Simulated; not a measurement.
# Charge state 0 of F_i (6-fold void) in CsCaF3 (Pm-3m), part 2 of 2

One charge state (0) of a self-interstitial in CsCaF3 (Pm-3m), run in a cell of 60 host atoms with 1 F put in.

Plane-wave PAW DFT, PBEsol; relaxation and single points of a defect supercell.

So far. Step 2 (Relaxation, PBEsol): Among the atoms that came to bonding distance: F38–F61 1.90 Å (from 2.25).

## (3) Single point

Level of this step: plane-wave PAW DFT, PBEsol; single point of a neutral defect supercell on the structure relaxed with PBEsol.

The relaxed structure is kept and the sampling changed to a 2×2×2 shifted mesh. This run also reports how far each state near the gap is spread, and the spin density at the nuclei.

The sampling is now a 2×2×2 shifted mesh.

Input file q0_M1.point/input.yaml:

```yaml
crystal:
  checkpoint: "../q0_M1.relax.run"
  host: checkpoint
basis:
  ecutwfc: 420
  xc_grid: 2
hamiltonian:
  xc: pbesol
kpoints:
  mp_grid: { grid: [2, 2, 2], shift: [0.5, 0.5, 0.5] }
magnetization:
  spin_polarized: true
  initial_magnetization: 1
  spin_locking: { lock_magnetization: hard }
scf:
  occupations: { method: fermi_dirac, width: 0.01 }
  max_iter: 60
output:
  forces: true
  eigenvalues: true
  charged_corrections:
    epsilon: 2.41
    static_epsilon: 9.75
    defect_position: [0.666667, 0.666667, 0.25]
  eigenstates: { localisation: true }
  populations: true
  efg: {}
checkpoint:
  read: "../q0_M1.relax.run"
  write: "../q0_M1.point.run"
  compress: false
  write_wavefunctions: false
  write_every: 100000
```

Started as:

```sh
$ dft run input.yaml --threads 4 --pin off --max-ram 7536MiB --backend cpu --events-out ev --progress --plain --runs-dir out
```

Numbers of over 12 decimals in the logs are rounded to 6 here.

Log:

```text
[...]
crystal.checkpoint: the structure is that of <dir>, a `relax` run, at its step 13: its result, under pbesol at a charge of 0 e; 61 atoms read, 0 with a starting moment; crystal.structure_sha256 for this input is
Cs: output.efg is read without spin–orbit coupling, which moves field gradients at and beside such atoms by some per cent and up to a factor of two; PAW files take it under magnetization.noncollinear and magnetization.spin_orbit
[...]
Crystal: 61 atoms, lattice volume = 1088.937 Å³
Basis set: ecut = 420 eV, 21293 PW (Γ), exchange–correlation on 144×180×128 points (8 copies of the dense FFT grid, shifted against one another)
Bands: 305, of which v1, the nominal top of the filled ones, is band 244 counted from 1 (243 counted from 0)
Symmetry: 1 space group operations
[...]
k-points: 4 of 8 (time reversal used)
[...]
Starting moments: Σ|m| = 1 μB on 61 of 61 sites; this step starts from the density that it was given
[...]
SCF iter   5: F=-118275.614885 eV  HF=-118275.614885 eV  |F-HF|=5.62e-9  |Δ(HF+E_count)|=   1.25e-8  Δρ=8.13e-7 (↑6.04e-7 ↓8.13e-7)  dr2=1.43e-8  dr2_m=5.65e-10  M=1.000 μB ∫|m|=1.098 μB  ethr=1.58e-11  ⟨swp⟩=3.1  Hψ=6370  notcnv=0
SCF 1 converged in 5 iterations: F = -118275.614885 eV  dr2 = 1.43e-8
[...]
SCF converged after 5 iterations
Magnetization: 1.0000 μB (244.0000 up, 243.0000 down)
Absolute magnetization: 1.0993 μB (∫|ρ↑−ρ↓|, with the PAW one-centre terms)
[...]
Per-site moments (μB) at R_I (Å): [(3.376538279987998e-5, 1.297641), (0.00416423, 1.150654), (9.165533003594676e-5, 1.259866), [... 58 left out ...]
Free energy (F): -118275.614885 eV
[...]
Internal energy: -118275.614885 eV  (E = F + TS)
E sigma→0 (E₀):  -118275.614885 eV
Fermi energy:    3.308971 (↑ 6.624779, ↓ 3.307784) eV
[...]
--- Forces (eV/Å), atoms counted from 1 ---
  atom   1  Cs    -0.00177737     0.00234842     0.00027676
  atom   2  Cs    -0.00187213    -0.00300204    -0.00520874
  [... 3 atoms left out ...]
  atom   6  Ca     0.01761873     0.00200280    -0.00006603
  [... 26 atoms left out ...]
  atom  33  Cs     0.00192398     0.00259273    -0.00879516
  [... 1 atom left out ...]
  atom  35  Ca    -0.01314903    -0.01286627     0.00035675
  atom  36  Ca    -0.00237383     0.01167050    -0.00040431
  [... 1 atom left out ...]
  atom  38  F     -0.00232147    -0.00159124    -0.00192394
  atom  39  F     -0.00333343    -0.00345919    -0.00008271
  [... 1 atom left out ...]
  atom  41  F      0.00493880     0.00173750     0.00020338
  atom  42  F     -0.00565532    -0.00030776     0.00100736
  [... 5 atoms left out ...]
  atom  48  Cs     0.00326834     0.00039074     0.00677634
  [... 12 atoms left out ...]
  atom  61  F      0.00080596     0.00435312     0.00205022
  max |Σ_I F_I| component: 5.99e-5 eV/Å
--- PAW observables at the nuclei: V_zz in 10²¹ V/m², potentials from the cell's mean, atoms counted from 1 ---
  [... 10 lines on atoms farther from the defect left out ...]
  atom   6  Ca V_zz =    +1.443955   η = 0.0986   by run symmetry: allowed
            electrostatic potential = -2215.058197 V   contact ρ = 41137.403038 e/Å³   contact ρ_s (e/Å³): all electrons -0.046284, valence -0.047916
  [... 52 lines on atoms farther from the defect left out ...]
  atom  33  Cs V_zz =    -3.268218   η = 0.0647   by run symmetry: allowed
[...]
atom  35  Ca V_zz =    +1.448667   η = 0.0976   by run symmetry: allowed
[...]
atom  36  Ca V_zz =    -0.467647   η = 0.1962   by run symmetry: allowed
[...]
atom  38  F  V_zz =   +22.053032   η = 0.1308   by run symmetry: allowed
[...]
atom  39  F  V_zz =    +1.458432   η = 0.0686   by run symmetry: allowed
[...]
atom  41  F  V_zz =    +1.479938   η = 0.1626   by run symmetry: allowed
[...]
atom  42  F  V_zz =    +1.529042   η = 0.1083   by run symmetry: allowed
[...]
atom  48  Cs V_zz =    -3.251392   η = 0.0634   by run symmetry: allowed
[...]
atom  61  F  V_zz =   +22.008319   η = 0.1313   by run symmetry: allowed
[...]
--- Band table (eV; the first three rows and the last of 8) ---
[...]
[... further k-points left out ...]
--- Löwdin populations: 61 sites ---
  site symbol       q [e]    m [muB]
     0     Cs      8.1115     0.0000
     1     Cs      8.1079     0.0042
  [... 3 atoms left out ...]
     5     Ca      8.2577    -0.0017
  [... 26 atoms left out ...]
    32     Cs      8.1078     0.0044
  [... 1 atom left out ...]
    34     Ca      8.2577    -0.0017
    35     Ca      8.2591    -0.0000
  [... 1 atom left out ...]
    37      F      7.4185     0.4657
    38      F      7.7665     0.0003
  [... 1 atom left out ...]
    40      F      7.7579     0.0131
    41      F      7.7585     0.0122
  [... 5 atoms left out ...]
    47     Cs      8.1079     0.0042
  [... 12 atoms left out ...]
    60      F      7.4191     0.4650
  spilling = 0.008093 (of n_electrons = 487.000000)
```

Wall time 3 min (4 threads of Arm Neoverse V2, shared host); peak memory 6.1 GiB.

In the SCF lines HF is the Harris–Foulkes energy and dr2 the Hartree energy of the density residual, in eV; the loop may stop once dr2 is under the threshold and the program's other checks hold. Hψ counts applications of the Hamiltonian.

Under PBEsol at a 2×2×2 shifted mesh the largest force component on this structure is 0.02 eV/Å.

States next to the filling edge at the first k-point, on the run's own zero (eigenstates.tsv). The participation number counts the atoms that a state is spread over, of 61; bands count from 0.

| spin | band | energy (eV) | occupation | participation | largest share on | share |
| --- | --- | --- | --- | --- | --- | --- |
| down | 237 | 2.721 | 1.00 | 19.1 | F41 | 0.12 |
| down | 238 | 2.740 | 1.00 | 26.3 | F30 | 0.07 |
| down | 239 | 2.748 | 1.00 | 20.0 | F11 | 0.12 |
| down | 240 | 2.751 | 1.00 | 15.8 | F42 | 0.12 |
| down | 241 | 2.766 | 1.00 | 20.6 | F10 | 0.10 |
| down | 242 | 2.860 | 1.00 | 10.0 | F11 | 0.14 |
| down | 243 | 3.761 | 0.00 | 2.5 | F38 | 0.45 |
| down | 244 | 10.590 | 0.00 | 55.2 | F40 | 0.02 |
| down | 245 | 11.078 | 0.00 | 56.3 | F24 | 0.02 |
| down | 246 | 11.325 | 0.00 | 43.0 | Cs1 | 0.04 |
| down | 247 | 11.408 | 0.00 | 48.8 | Ca51 | 0.04 |
| up | 238 | 2.708 | 1.00 | 25.8 | F7 | 0.09 |
| up | 239 | 2.724 | 1.00 | 16.8 | F11 | 0.12 |
| up | 240 | 2.738 | 1.00 | 24.7 | F30 | 0.08 |
| up | 241 | 2.744 | 1.00 | 23.6 | F11 | 0.09 |
| up | 242 | 2.762 | 1.00 | 21.9 | F10 | 0.09 |
| up | 243 | 2.848 | 1.00 | 10.2 | F11 | 0.13 |
| up | 244 | 10.587 | 0.00 | 55.3 | F40 | 0.02 |
| up | 245 | 11.075 | 0.00 | 56.4 | F24 | 0.02 |
| up | 246 | 11.323 | 0.00 | 43.0 | Cs1 | 0.04 |
| up | 247 | 11.405 | 0.00 | 50.5 | Ca20 | 0.04 |
| up | 248 | 11.422 | 0.00 | 51.0 | Ca49 | 0.04 |

Under PBEsol at the first k-point of a 2×2×2 shifted mesh, the highest filled state is spin down, spread over 10 of 61 atoms, and the lowest empty one, 0.90 eV above it, is spin down, spread over 2 of 61 atoms.

Löwdin populations of the atoms near the centre, and their excess over far atoms of the same element, which can also hold differences between inequivalent host sites (the log counts sites from 0):

```csv
atom,distance from the centre (Å),electrons,excess
F61,1.25,7.419,-0.346
F39,2.26,7.767,0.001
F41,2.39,7.758,-0.008
Cs48,2.40,8.108,-0.001
Cs33,2.41,8.108,-0.002
F42,2.42,7.759,-0.007
Ca35,3.14,8.258,-0.002
Ca6,3.14,8.258,-0.002
```

The largest moments in the atoms' spheres: F38 0.44, F61 0.44, F11 0.01, F41 0.01, F10 0.01, F42 0.01 μB.

Isotropic hyperfine couplings from the contact spin densities (Fermi contact term with core polarisation, no dipolar part), the largest:

| atom | isotope | distance from the centre (Å) | contact spin density (e/Å³) | A (MHz) |
| --- | --- | --- | --- | --- |
| F61 | 19F | 1.25 | 0.453 | 282.4 |
| F38 | 19F | 3.16 | 0.451 | 281.5 |
| F11 | 19F | 5.07 | 0.00575 | 3.6 |
| F41 | 19F | 2.39 | 0.00571 | 3.6 |
| F42 | 19F | 2.42 | 0.00535 | 3.3 |
| F10 | 19F | 5.07 | 0.00535 | 3.3 |
| Ca6 | 43Ca | 3.14 | -0.0463 | 2.1 |
| Ca35 | 43Ca | 3.14 | -0.0462 | 2.1 |
| F54 | 19F | 5.07 | 0.00152 | 0.9 |
| F22 | 19F | 8.08 | 0.00151 | 0.9 |

From the caveats of place-levels on the PBEsol run of this state at a 2×2×2 shifted mesh, each cut to its opening words:

- charge 0 (1 μB): its alignment with the host at atomic sites is doubtful: a part of the defect, F at [0.4324, 0.4326, 0.2502], stands 3.16 Å off the defect's place or the [...]
- charge 0 (1 μB): its displacements don't fall off away from the defect: farther atoms stand 0.022 Å off the host's places
- charge 0 (1 μB): flagged: stability check not made

## (4) Results

```yaml
charge: 0
total_moment: 1.00 μB, locked in the input
energy_gained_in_the_first_finished_relaxation_of_this_state_as_set_up: 2.39 eV, from the start as set up
largest_displacement_from_the_places_given_at_the_start: 1.26 Å
neighbours_of_f61: F 1.90, Ca 2.43, Ca 2.43, F 2.73, F 2.75, Cs 2.79, Cs 2.79 Å
highest_filled_state_at_the_first_k_point: spin down, spread over 10 of 61 atoms
lowest_empty_state_at_the_first_k_point: 0.90 eV above it, spin down, spread over 2 of 61 atoms
largest_moment_in_an_atom_s_sphere: 0.44 μB on F38; 1 other comes within a tenth of that
largest_contact_hyperfine_coupling: 282 MHz (19F, F61)
```

At charge 0 the cell relaxes by 2.39 eV from its start (a figure that depends in part on that start) in its first finished relaxation; after the last one (PBEsol) atoms stand up to 1.26 Å from the places given at the start; at the first k-point the highest filled state is spread over 10 of 61 atoms and the lowest empty one lies 0.90 eV above it. place-levels (PBEsol) holds charge 0 at 1 μB, and puts (+1/0) at -0.23 eV and (0/−1) at 1.25 eV above the valence top, with a gap of 7.10 eV. The energy fell by 2.393 eV from the randomly displaced start; against the sites as typed, F61 ends farthest off, by 1.26 Å, once the mean shift is taken out. F61 ends 1.25 Å from where it was put, so the defect's name tells the start alone. Limits: the images are only 9.0 Å apart; PBEsol makes the gap too small and tends to spread out bound carriers; spin–orbit coupling, which can matter with heavy atoms, is left out.

[Logs are printed without paths, hosts, clocks, repeated set-up lines and the standing remarks that a program may print on its own settings, such as how far it seeks lower states.]

[Hosts, paths, dates, database ids (printed as entryN), source tags and the programs' standing remarks are cut or masked in the printed files.]

[A defect's name tells the site on which it was built; relaxed atoms can leave that site.]

[For some hosts the program warned that the k-mesh of the response run may be too coarse for force constants and the static dielectric constant; such warnings are not shown here.]
